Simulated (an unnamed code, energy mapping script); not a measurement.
## Spin model of CrSBr from collinear orders

Aim: the exchange couplings of CrSBr from the energies of a few collinear orders, and the ordering temperature that they give.

Main program and level: unnamed code; LDA; plane waves, collinear spin, no spin–orbit coupling.

In doubt: warnings of the run leave room for a lower electronic state (steps 3, 4, 6), so energies may not be the lowest and differences between runs may mislead.

### Step 1. Set-up

Symmetry: Pmmn, No. 59, orthorhombic system. The conventional cell has a = 3.540 Å, b = 4.755 Å, c = 8.394 Å, α = 90.00°, β = 90.00°, γ = 90.00°. Nearest to Cr lie 4 S at 2.39 to 2.42 Å and 2 Br at 2.51 Å. Nearest to S lie 4 Cr at 2.39 to 2.42 Å. Nearest to Br lie 2 Cr at 2.51 Å. Farther neighbours and most contacts between anions are not listed.

Structure file:

```cif
data_structure
_symmetry_space_group_name_H-M 'P 1'
_symmetry_Int_Tables_number 1
_cell_length_a 3.5405
_cell_length_b 4.7555
_cell_length_c 8.3940
_cell_angle_alpha 90.000
_cell_angle_beta 90.000
_cell_angle_gamma 90.000
_cell_volume 141.33
loop_
_atom_site_label
_atom_site_type_symbol
_atom_site_fract_x
_atom_site_fract_y
_atom_site_fract_z
_atom_site_occupancy
Cr1 Cr 0.50000 0.00000 0.87874 1
Cr2 Cr 0.00000 0.50000 0.12126 1
S3 S 0.50000 0.50000 0.92950 1
S4 S 0.00000 0.00000 0.07050 1
Br5 Br 0.00000 0.00000 0.66596 1
Br6 Br 0.50000 0.50000 0.33404 1
```

The cell comes from a database of computed structures, and need not be the one that the compound takes in experiment.

A plain semilocal functional is the cheapest rung. It tends to spread open shells too far.

### Step 2. Parallel start in cell A (12 atoms)

The parallel order is the zero of energy for this cell and mesh.

Input file input.yaml:

```yaml
crystal:
  lattice:
    - [0.0, 4.75547185, 0.0]
    - [7.08091228, 0.0, 0.0]
    - [-3.54045614, 0.0, -8.39404235]
  atoms:
    - { symbol: Cr, position: [0.0, 0.8106283, 0.1212566], spin: 3.0 }
    - { symbol: Cr, position: [0.0, 0.3106283, 0.1212566], spin: 3.0 }
    - { symbol: Cr, position: [0.5, 0.9393717, 0.8787434], spin: 3.0 }
    - { symbol: Cr, position: [0.5, 0.4393717, 0.8787434], spin: 3.0 }
    - { symbol: S, position: [0.5, 0.785249285, 0.07049857] }
    - { symbol: S, position: [0.5, 0.285249285, 0.07049857] }
    - { symbol: S, position: [0.0, 0.964750715, 0.92950143] }
    - { symbol: S, position: [0.0, 0.464750715, 0.92950143] }
    - { symbol: Br, position: [0.0, 0.66702107, 0.33404214] }
    - { symbol: Br, position: [0.0, 0.16702107, 0.33404214] }
    - { symbol: Br, position: [0.5, 0.08297893, 0.66595786] }
    - { symbol: Br, position: [0.5, 0.58297893, 0.66595786] }
magnetization:
  spin_polarized: true
kpoints:
  mp_grid: { grid: [6, 4, 4] }
hamiltonian:
  xc: lda
scf:
  occupations: { method: fermi_dirac, width: 0.05 }
output:
  eigenvalues: true
```

On the command line:

```
dft run input.yaml --threads 4 --pin off --max-ram 14336MiB --backend cpu --events-out ev --progress --plain --runs-dir out
```

Numbers of over 12 decimals in the logs are rounded to 6 here.

The log of the run:

```text
Engine: dft, aarch64-unknown-linux-gnu
Pseudopotentials: kind: paw
Pseudopotential: Cr, paw, valence charge 14, recommended cutoff 420 eV (normal), Cr.paw
Pseudopotential: S, paw, valence charge 6, recommended cutoff 420 eV (normal), S.paw
Pseudopotential: Br, paw, valence charge 7, recommended cutoff 420 eV (normal), Br.paw
Functional definition: SPW92
  exchange = slater_x
  correlation = pw_c
Crystal: 12 atoms, lattice volume = 282.653 Å³
Basis set: ecut = 420 eV, 5497 PW (Γ)
Bands: 72, of which v1, the nominal top of the filled ones, is band 54 counted from 1 (53 counted from 0)
Symmetry: 16 space group operations
Space group: Pmmn (ITA 59), of the structure as read, at distance tolerance 6.6e-5 Å
Magnetic group: BNS 59.405 (UNI 503), of the structure as read, at distance tolerance 6.6e-5 Å
k-points: 28 of 96
Non-local potential: Cr, projectors of the file, l = 0: 3, l = 1: 2, l = 2: 3, l = 3: 1
Non-local potential: S, projectors of the file, l = 0: 2, l = 1: 2, l = 2: 2
Non-local potential: Br, projectors of the file, l = 0: 2, l = 1: 2, l = 2: 2
PAW form: soft (Blöchl's): semilocal exchange-correlation on the pseudo side does not see the compensation charge
PAW frozen core: Cr, regenerated for the run's functional, and the local potential with it (the file was generated under x = pbe(κ = 0.804, μ = 0.219515), c = pbe(β = 0.066725))
PAW frozen core: S, regenerated for the run's functional, and the local potential with it (the file was generated under x = pbe(κ = 0.804, μ = 0.219515), c = pbe(β = 0.066725))
PAW frozen core: Br, regenerated for the run's functional, and the local potential with it (the file was generated under x = pbe(κ = 0.804, μ = 0.219515), c = pbe(β = 0.066725))
PAW one-centre angular grid: Cr, 590 points (default); XC on 64 Gauss nodes
PAW one-centre angular grid: S, 110 points (default); XC on 64 Gauss nodes
PAW one-centre angular grid: Br, 110 points (default); XC on 64 Gauss nodes
Initial density: superposition of atomic densities (chi_scale 0.1, normalization cell, long waves kept (reshape's long-wave potential 0.92 eV rms))
Starting moments: Σ|m| = 12 μB on 4 of 12 sites
Initial wavefunctions: pseudopotential atomic-orbital guess
Functional: x = slater, c = lda
SCF iter   1: F=—  HF=-27567.151665 eV  |F-HF|=—  |Δ(HF+E_count)|=         —  Δρ=4.48e-2 (↑4.48e-2 ↓3.67e-2)  dr2=1.11e2  dr2_m=4.35e-1  M=10.861 μB ∫|m|=11.891 μB  β_m=0.30  ethr=3.10e-3  ⟨swp⟩=10.3  Hψ=19464  notcnv=0  defer=1
Mixer restart at iter 1: flushing history
preconditioner: auto → Kerker (q_TF=auto, 2.324 Å⁻¹)  [metal: Δε(μ)=0.004 eV  Ē_g=7.786 eV  σ=0.050 eV  W_gap=0.02  n_scr=58 (ndim 8)  ℏωp=19.3 eV  f_vac=0.092  D(μ)=10.22/eV (n_scr^D=74)]
spin=Collinear: Kerker preconditioning applied to the charge; magnetization (m = ρ↑ − ρ↓) channel mixes plain (no charge-response kernel on spin).
SCF iter   2: F=—  HF=-27560.475237 eV  |F-HF|=—  |Δ(HF+E_count)|=    6.68e0  Δρ=2.57e-2 (↑2.57e-2 ↓2.56e-2)  dr2=4.56e1  dr2_m=4.28e-1  M=11.923 μB ∫|m|=12.541 μB  β_m=0.48  ethr=3.10e-3  ⟨swp⟩=3.5  Hψ=7347  notcnv=0  defer=161
SCF iter   3: F=—  HF=-27555.126424 eV  |F-HF|=—  |Δ(HF+E_count)|=    5.35e0  Δρ=1.40e-2 (↑1.40e-2 ↓9.46e-3)  dr2=9.31e0  dr2_m=1.35e-1  M=12.000 μB ∫|m|=12.920 μB  β_m=0.51  ethr=3.10e-3  ⟨swp⟩=3.5  Hψ=8208  notcnv=0  defer=209
SCF iter   4: F=—  HF=-27553.763698 eV  |F-HF|=—  |Δ(HF+E_count)|=    1.36e0  Δρ=6.20e-3 (↑5.85e-3 ↓6.20e-3)  dr2=2.64e0  dr2_m=7.78e-3  M=12.000 μB ∫|m|=13.004 μB  β_m=0.64  ethr=3.10e-3  ⟨swp⟩=2.2  Hψ=5636  notcnv=0  defer=399
SCF iter   5: F=—  HF=-27553.228220 eV  |F-HF|=—  |Δ(HF+E_count)|=   5.35e-1  Δρ=3.65e-3 (↑3.65e-3 ↓3.57e-3)  dr2=6.46e-1  dr2_m=3.78e-3  M=12.000 μB ∫|m|=13.118 μB  β_m=0.82  ethr=2.45e-3  ⟨swp⟩=2.6  Hψ=5733  notcnv=0  defer=399
SCF iter   6: F=—  HF=-27553.075886 eV  |F-HF|=—  |Δ(HF+E_count)|=   1.52e-1  Δρ=2.30e-3 (↑1.51e-3 ↓2.30e-3)  dr2=9.68e-2  dr2_m=1.50e-3  M=12.000 μB ∫|m|=13.153 μB  β_m=0.91  ethr=5.99e-4  ⟨swp⟩=2.7  Hψ=6616  notcnv=0  defer=393
SCF iter   7: F=—  HF=-27553.077578 eV  |F-HF|=—  |Δ(HF+E_count)|=         —  Δρ=9.51e-4 (↑5.86e-4 ↓9.51e-4)  dr2=1.33e-2  dr2_m=7.91e-4  M=12.000 μB ∫|m|=13.134 μB  β_m=0.91  ethr=8.96e-5  ⟨swp⟩=2.3  Hψ=6077  notcnv=0  defer=393
Mixer restart at iter 7: flushing history
SCF iter   8: F=—  HF=-27553.078638 eV  |F-HF|=—  |Δ(HF+E_count)|=   1.06e-3  Δρ=8.39e-4 (↑8.39e-4 ↓3.14e-4)  dr2=5.74e-3  dr2_m=2.70e-4  M=12.000 μB ∫|m|=13.118 μB  β_m=0.95  ethr=1.23e-5  ⟨swp⟩=2.3  Hψ=6338  notcnv=0  defer=393
SCF iter   9: F=—  HF=-27553.079363 eV  |F-HF|=—  |Δ(HF+E_count)|=   7.26e-4  Δρ=7.00e-4 (↑7.00e-4 ↓2.34e-4)  dr2=4.49e-3  dr2_m=1.88e-4  M=12.000 μB ∫|m|=13.131 μB  β_m=0.79  ethr=5.32e-6  ⟨swp⟩=2.0  Hψ=7420  notcnv=0  defer=393
SCF iter  10: F=—  HF=-27553.078714 eV  |F-HF|=—  |Δ(HF+E_count)|=   6.49e-4  Δρ=1.38e-4 (↑1.24e-4 ↓1.38e-4)  dr2=1.13e-3  dr2_m=1.11e-5  M=12.000 μB ∫|m|=13.124 μB  β_m=0.89  ethr=4.16e-6  ⟨swp⟩=2.9  Hψ=6792  notcnv=0  defer=392
SCF iter  11: F=—  HF=-27553.078594 eV  |F-HF|=—  |Δ(HF+E_count)|=   1.20e-4  Δρ=1.53e-4 (↑1.53e-4 ↓7.26e-5)  dr2=2.23e-4  dr2_m=4.94e-6  M=12.000 μB ∫|m|=13.128 μB  β_m=0.95  ethr=1.04e-6  ⟨swp⟩=2.0  Hψ=5505  notcnv=0  defer=392
SCF iter  12: F=—  HF=-27553.078590 eV  |F-HF|=—  |Δ(HF+E_count)|=   3.94e-6  Δρ=2.12e-5 (↑2.12e-5 ↓1.52e-5)  dr2=7.44e-6  dr2_m=2.28e-7  M=12.000 μB ∫|m|=13.126 μB  β_m=0.97  ethr=2.06e-7  ⟨swp⟩=2.3  Hψ=6173  notcnv=0  defer=392
SCF iter  13: F=—  HF=-27553.078593 eV  |F-HF|=—  |Δ(HF+E_count)|=   2.26e-6  Δρ=1.77e-5 (↑1.77e-5 ↓1.19e-5)  dr2=2.89e-6  dr2_m=3.37e-8  M=12.000 μB ∫|m|=13.126 μB  β_m=0.99  ethr=6.89e-9  ⟨swp⟩=2.1  Hψ=5746  notcnv=0  defer=392
SCF iter  14: F=—  HF=-27553.078593 eV  |F-HF|=—  |Δ(HF+E_count)|=   4.13e-7  Δρ=2.56e-6 (↑2.22e-6 ↓2.56e-6)  dr2=1.39e-7  dr2_m=1.11e-9  M=12.000 μB ∫|m|=13.127 μB  β_m=0.97  ethr=2.68e-9  ⟨swp⟩=2.2  Hψ=6021  notcnv=0  defer=392
SCF iter  15: F=-27553.078593 eV  HF=-27553.078593 eV  |F-HF|=1.51e-8  |Δ(HF+E_count)|=   2.36e-8  Δρ=1.37e-6 (↑1.37e-6 ↓1.11e-6)  dr2=2.07e-8  dr2_m=9.86e-11  M=12.000 μB ∫|m|=13.127 μB  ethr=9.26e-11  ⟨swp⟩=12.1  Hψ=18109  notcnv=0
SCF 1 converged in 15 iterations: F = -27553.078593 eV  dr2 = 2.07e-8
  greatest PAW one-centre occupation: 1.000 electrons in one spin orbital (limit 2), on the Cr atom at site 3 (counted from 0), in its partial waves of l = 0
SCF converged after 15 iterations
Magnetization: 12.0000 μB (60.0000 up, 48.0000 down)
Absolute magnetization: 13.1198 μB (∫|ρ↑−ρ↓|, with the PAW one-centre terms)
Spin contamination: 0.2485 ħ² per cell (⟨S²⟩ above its minimum at these occupations)
Per-site moments (μB) at R_I (Å): [(2.686264, 0.986946), (2.686264, 0.986946), (2.686264, 0.986946), (2.686264, 0.986946), (-0.088702, 0.986946), (-0.088702, 0.986946), (-0.088702, 0.986946), (-0.088702, 0.986946), (0.015844, 1.037335), (0.015844, 1.037335), (0.015844, 1.037335), (0.015844, 1.037335)]
Free energy (F): -27553.078593 eV
Harris-Foulkes:  -27553.078593 eV  (|F-HF|=1.51e-8)
Internal energy: -27553.073658 eV  (E = F + TS)
E sigma→0 (E₀):  -27553.076125 eV
Entropy (-TS):   -0.004935 eV (-0.411 meV/atom)
Fermi energy:    5.502243 eV
--- Per-component energies (eV) ---
  E_band       = -1387.976796
  E_kinetic    = 2324.464716
  E_local      = -13691.519073  (includes V_loc(G=0)·N_el)
  E_nonlocal   = 748.663280
  E_hartree    = 5869.757898
  E_xc         = -1975.842785
  E_vxc        = -1470.697095  (∫ρ·V_xc dr)
  E_paw        = -15488.997344  (= ΣΔE_a)
  E_vpaw       = -1038.391121  (= ΣTr[D̂ρ^β])
  E_aug_tail   = 0.001419  (compensation charges beyond the density's cutoff)
  E_ewald      = -5342.501103
  E_core_change = 2.899334  (= ΣΔE_core)
  E_smearing   = -0.004935  (= −TS)
  E_closure    = -0.000000  (closes the sum)
  Σ components = -27553.078593   (vs F -27553.078593, Δ=0.00e0)
--- Band table (eV; the first three rows and the last of 56) ---
  k-point 0 ↑: bands = [... 50 lower, 4.4307, 4.4307, 4.4364, 4.5919, 4.6328, 4.6328, 4.9492, 4.9492, ... 14 higher]
  k-point 1 ↑: bands = [... 50 lower, 4.4364, 4.4392, 4.4392, 4.5437, 4.6332, 4.6332, 4.9383, 4.9383, ... 14 higher]
  k-point 2 ↑: bands = [... 50 lower, 4.4363, 4.4481, 4.4481, 4.4936, 4.6337, 4.6337, 4.9270, 4.9270, ... 14 higher]
  k-point 27 ↓: bands = [... 50 lower, 6.8643, 6.8643, 7.0913, 7.0913, 7.2518, 7.2518, 7.3064, 7.3064, ... 14 higher]
```

Elapsed: 36 s, on 4 threads of Arm Neoverse V1, shared host; peak memory 1.3 GiB; 2.3 min of CPU time.

Spin moment in the sphere by atom:

| atom | spin moment in the sphere (μB) |
| --- | --- |
| Cr1 | 2.69 |
| Cr2 | 2.69 |
| Cr3 | 2.69 |
| Cr4 | 2.69 |
| S5 | -0.09 |
| S6 | -0.09 |
| S7 | -0.09 |
| S8 | -0.09 |
| Br9 | 0.02 |
| Br10 | 0.02 |
| Br11 | 0.02 |
| Br12 | 0.02 |

The run ends ferromagnetic.

### Step 3. Order 2: compensated +−+−, cell A of 12 atoms

This order reverses 2 of the 2 neighbours at 3.54 Å, 2 of the 4 neighbours at 3.60 Å and 0 of the 2 neighbours at 4.75 Å, counted for an average magnetic atom.

input.yaml: that of step 2 with these lines changed.

```diff
@@ -7,5 +7,5 @@
     - { symbol: Cr, position: [0.0, 0.8106283, 0.1212566], spin: 3.0 }
-    - { symbol: Cr, position: [0.0, 0.3106283, 0.1212566], spin: 3.0 }
+    - { symbol: Cr, position: [0.0, 0.3106283, 0.1212566], spin: -3.0 }
     - { symbol: Cr, position: [0.5, 0.9393717, 0.8787434], spin: 3.0 }
-    - { symbol: Cr, position: [0.5, 0.4393717, 0.8787434], spin: 3.0 }
+    - { symbol: Cr, position: [0.5, 0.4393717, 0.8787434], spin: -3.0 }
     - { symbol: S, position: [0.5, 0.785249285, 0.07049857] }
```

The log of the run:

```text
[...]
Crystal: 12 atoms, lattice volume = 282.653 Å³
Basis set: ecut = 420 eV, 5497 PW (Γ)
Bands: 72, of which v1, the nominal top of the filled ones, is band 54 counted from 1 (53 counted from 0)
Symmetry: 4 space group operations
[...]
k-points: 40 of 96
[...]
Starting moments: Σ|m| = 12 μB on 4 of 12 sites
Starting magnetic order: antiferromagnet; a translation exchanges its spin sublattices: spin-degenerate at every k-point
[...]
SCF iter   1: F=—  HF=-27567.146702 eV  |F-HF|=—  |Δ(HF+E_count)|=         —  Δρ=4.08e-2 (↑4.08e-2 ↓4.08e-2)  dr2=1.09e2  dr2_m=4.31e-1  M=0.000 μB ∫|m|=10.552 μB  β_m=0.30  ethr=3.10e-3  ⟨swp⟩=8.9  Hψ=13744  notcnv=0  defer=25
[...]
SCF iter  14: F=-27552.890010 eV  HF=-27552.890010 eV  |F-HF|=9.42e-9  |Δ(HF+E_count)|=   2.12e-9  Δρ=8.84e-7 (↑8.84e-7 ↓8.84e-7)  dr2=1.17e-8  dr2_m=1.51e-10  M=0.000 μB ∫|m|=12.566 μB  ethr=2.61e-11  ⟨swp⟩=12.8  Hψ=13632  notcnv=0
SCF 1 converged in 14 iterations: F = -27552.890010 eV  dr2 = 1.17e-8
[...]
WARN: an SCF from ferromagnetic starting moments (-3.00, -3.00, -3.00, -3.00, 0.00, 0.00, 0.00, 0.00, 0.00, 0.00, 0.00, 0.00 Bohr magnetons, atom by atom) was not made, by what the run has read of turns of its moments that order reads lower: the deck asks for what bars it, or types moments that do (magnetization.spin_polarized, in the input reference, names some of the keys), or the run goes by scf.lower_state_search: light, the default, which as a rule tries one only behind a close that has lost an order of both signs, or on which an open d or half-filled 4f shell of a PAW file has lost a moment that was set nearer to Hund's than to what is left; [rest of the remark cut]
SCF converged after 14 iterations
Magnetization: 0.0000 μB (54.0000 up, 54.0000 down)
Absolute magnetization: 12.5554 μB (∫|ρ↑−ρ↓|, with the PAW one-centre terms)
[...]
Per-site moments (μB) at R_I (Å): [(2.587042, 0.986946), (-2.587042, 0.986946), (2.587042, 0.986946), (-2.587042, 0.986946), (-0.034278, 0.986946), (0.034278, 0.986946), (-0.034278, 0.986946), (0.034278, 0.986946), (0.00708469, 1.037335), (-0.00708469, 1.037335), (0.00708469, 1.037335), (-0.00708469, 1.037335)]
Free energy (F): -27552.890010 eV
[...]
Internal energy: -27552.888262 eV  (E = F + TS)
E sigma→0 (E₀):  -27552.889136 eV
Entropy (-TS):   -0.001748 eV (-0.146 meV/atom)
Fermi energy:    5.368825 eV
[...]
--- Band table (eV; the first three rows and the last of 80) ---
  k-point 0 ↑: bands = [... 50 lower, 4.6659, 4.7333, 4.8760, 4.9262, 5.5551, 5.6905, 6.6144, 6.7606, ... 14 higher]
  k-point 1 ↑: bands = [... 50 lower, 4.6255, 4.7281, 4.8273, 4.9502, 5.5614, 5.6548, 6.6090, 6.7702, ... 14 higher]
  k-point 2 ↑: bands = [... 50 lower, 4.5833, 4.7225, 4.7922, 4.9607, 5.5728, 5.6180, 6.6037, 6.7804, ... 14 higher]
  k-point 39 ↓: bands = [... 50 lower, 4.8909, 4.8909, 5.0769, 5.0769, 6.4272, 6.4272, 6.8709, 6.8709, ... 14 higher]
```

It took 32 s on 4 threads; peak memory 1.4 GiB; 2.1 min of CPU time.

Spin moment in the sphere by atom:

```csv
atom,spin moment in the sphere (μB)
Cr1,2.59
Cr2,-2.59
Cr3,2.59
Cr4,-2.59
S5,-0.03
S6,0.03
S7,-0.03
S8,0.03
Br9,0.01
Br10,-0.01
Br11,0.01
Br12,-0.01
```

The run ends antiferromagnetic, 46.75 meV a magnetic atom above the parallel order of its cell.

### Step 4. Order 3: uncompensated +++−, cell A of 12 atoms

This order reverses 1 of the 2 neighbours at 3.54 Å, 2 of the 4 neighbours at 3.60 Å and 0 of the 2 neighbours at 4.75 Å, counted for an average magnetic atom.

input.yaml: that of step 3 with these lines changed.

```diff
@@ -7,3 +7,3 @@
     - { symbol: Cr, position: [0.0, 0.8106283, 0.1212566], spin: 3.0 }
-    - { symbol: Cr, position: [0.0, 0.3106283, 0.1212566], spin: -3.0 }
+    - { symbol: Cr, position: [0.0, 0.3106283, 0.1212566], spin: 3.0 }
     - { symbol: Cr, position: [0.5, 0.9393717, 0.8787434], spin: 3.0 }
```

The log of the run:

```text
[...]
Crystal: 12 atoms, lattice volume = 282.653 Å³
Basis set: ecut = 420 eV, 5497 PW (Γ)
Bands: 72, of which v1, the nominal top of the filled ones, is band 54 counted from 1 (53 counted from 0)
Symmetry: 4 space group operations
[...]
k-points: 28 of 96 (time reversal used)
[...]
Starting moments: Σ|m| = 12 μB on 4 of 12 sites
[...]
k-point 0 ↑: bands = [... 50 lower, 4.5114, 4.6306, 4.6570, 4.6709, 4.8581, 4.9806, 5.2475, 5.5821, ... 14 higher]
  k-point 1 ↑: bands = [... 50 lower, 4.5034, 4.5867, 4.6572, 4.6621, 4.8264, 4.9672, 5.2666, 5.5707, ... 14 higher]
  k-point 2 ↑: bands = [... 50 lower, 4.4989, 4.5409, 4.6523, 4.6576, 4.7955, 4.9555, 5.2828, 5.5612, ... 14 higher]
  k-point 27 ↓: bands = [... 50 lower, 4.9499, 6.2986, 6.8330, 6.8626, 7.0356, 7.1049, 7.1469, 7.1829, ... 14 higher]
[key lines of the parts left out:]
SCF converged after 17 iterations
Magnetization: 5.9947 μB (56.9973 up, 51.0027 down)
Free energy (F): -27552.920895 eV
Fermi energy:    5.417372 eV
```

The job ended after 56 s (4 threads; peak memory 1.2 GiB; 3.5 min of CPU time).

The run ends ferrimagnetic, 39.16 meV a magnetic atom above the parallel order of its cell (energies taken at zero occupation width, not the printed F).

### Step 5. Parallel start in cell B (6 atoms)

A new cell needs its own zero of energy.

input.yaml, the sections that differ from step 4:

```yaml
crystal:
  lattice:
    - [3.54045614, 0.0, 0.0]
    - [0.0, 4.75547185, 0.0]
    - [0.0, 0.0, 8.39404235]
  atoms:
    - { symbol: Cr, position: [0.5, 0.0, 0.8787434], spin: 3.0 }
    - { symbol: Cr, position: [0.0, 0.5, 0.1212566], spin: 3.0 }
    - { symbol: S, position: [0.5, 0.5, 0.92950143] }
    - { symbol: S, position: [0.0, 0.0, 0.07049857] }
    - { symbol: Br, position: [0.0, 0.0, 0.66595786] }
    - { symbol: Br, position: [0.5, 0.5, 0.33404214] }
kpoints:
  mp_grid: { grid: [7, 6, 3] }
# magnetization, hamiltonian, scf, output: as in step 4
```

The log of the run:

```text
[...]
Crystal: 6 atoms, lattice volume = 141.327 Å³
Basis set: ecut = 420 eV, 2721 PW (Γ)
Bands: 36, of which v1, the nominal top of the filled ones, is band 27 counted from 1 (26 counted from 0)
Symmetry: 8 space group operations
[...]
k-points: 32 of 126
[...]
Starting moments: Σ|m| = 6 μB on 2 of 6 sites
[...]
k-point 0 ↑: bands = [... 23 lower, 4.1091, 4.2536, 4.4280, 4.4363, 4.5920, 5.1655, 5.2971, 5.7180, ... 5 higher]
  k-point 1 ↑: bands = [... 23 lower, 4.1301, 4.2518, 4.3740, 4.4362, 4.5191, 4.9918, 5.4590, 5.6140, ... 5 higher]
  k-point 2 ↑: bands = [... 23 lower, 3.7327, 4.2290, 4.5195, 4.5800, 4.7501, 4.8637, 4.8888, 6.2553, ... 5 higher]
  k-point 31 ↓: bands = [... 23 lower, 3.4996, 6.7861, 6.7861, 7.2561, 7.2561, 7.3695, 7.3695, 8.6193, ... 5 higher]
[key lines of the parts left out:]
SCF converged after 15 iterations
Magnetization: 6.0000 μB (30.0000 up, 24.0000 down)
Free energy (F): -13776.538836 eV
Fermi energy:    5.502199 eV
```

Wall time 8.8 s (4 threads); peak memory 0.59 GiB; 33 s of CPU time.

The run ends ferromagnetic. For each magnetic atom its energy differs from the parallel run of the first cell by 0.23 meV, an error that one common reference would have brought in.

### Step 6. Run 5 (compensated +−; cell B, 6 atoms)

This order reverses 0 of the 2 neighbours at 3.54 Å, 4 of the 4 neighbours at 3.60 Å and 0 of the 2 neighbours at 4.75 Å, counted for an average magnetic atom.

input.yaml: that of step 5 with these lines changed.

```diff
@@ -7,3 +7,3 @@
     - { symbol: Cr, position: [0.5, 0.0, 0.8787434], spin: 3.0 }
-    - { symbol: Cr, position: [0.0, 0.5, 0.1212566], spin: 3.0 }
+    - { symbol: Cr, position: [0.0, 0.5, 0.1212566], spin: -3.0 }
     - { symbol: S, position: [0.5, 0.5, 0.92950143] }
```

The log of the run:

```text
[...]
Crystal: 6 atoms, lattice volume = 141.327 Å³
Basis set: ecut = 420 eV, 2721 PW (Γ)
Bands: 36, of which v1, the nominal top of the filled ones, is band 27 counted from 1 (26 counted from 0)
Symmetry: 4 space group operations
[...]
k-points: 32 of 126 (time reversal used)
[...]
Starting moments: Σ|m| = 6 μB on 2 of 6 sites
[...]
k-point 0 ↑: bands = [... 23 lower, 4.4485, 4.5143, 4.6688, 5.2366, 5.6153, 6.4948, 6.7531, 7.1771, ... 5 higher]
  k-point 1 ↑: bands = [... 23 lower, 4.3689, 4.4976, 4.6085, 5.2139, 5.6118, 6.5244, 6.7530, 7.1942, ... 5 higher]
  k-point 2 ↑: bands = [... 23 lower, 3.9714, 4.5057, 4.8118, 4.9430, 6.2688, 6.5481, 6.6393, 7.1640, ... 5 higher]
  k-point 31 ↓: bands = [... 23 lower, 3.3895, 4.6243, 4.7259, 4.9468, 6.2826, 7.1671, 7.3181, 7.6174, ... 5 higher]
[key lines of the parts left out:]
SCF converged after 13 iterations
Magnetization: -0.0000 μB (27.0000 up, 27.0000 down)
Free energy (F): -13776.412508 eV
Fermi energy:    5.423667 eV
```

Elapsed: 13 s, on 4 threads; peak memory 0.56 GiB; 49 s of CPU time.

The run ends antiferromagnetic, 62.81 meV a magnetic atom above the parallel order of its cell.

[end of part 1 of 2]

[Logs and program files are shortened in this print: banners, set-up blocks, solver, clock and traceback lines can be left out without a mark of their own.]

[Logs are printed without paths, hosts, clocks, repeated set-up lines and the standing remarks that a program may print on its own settings, such as how far it seeks lower states.]

[Hosts, paths, dates, database ids (printed as entryN), source tags and the programs' standing remarks are cut or masked in the printed files.]

[Where a cell is said to come from a database of computed structures, the database is the Materials Project.]
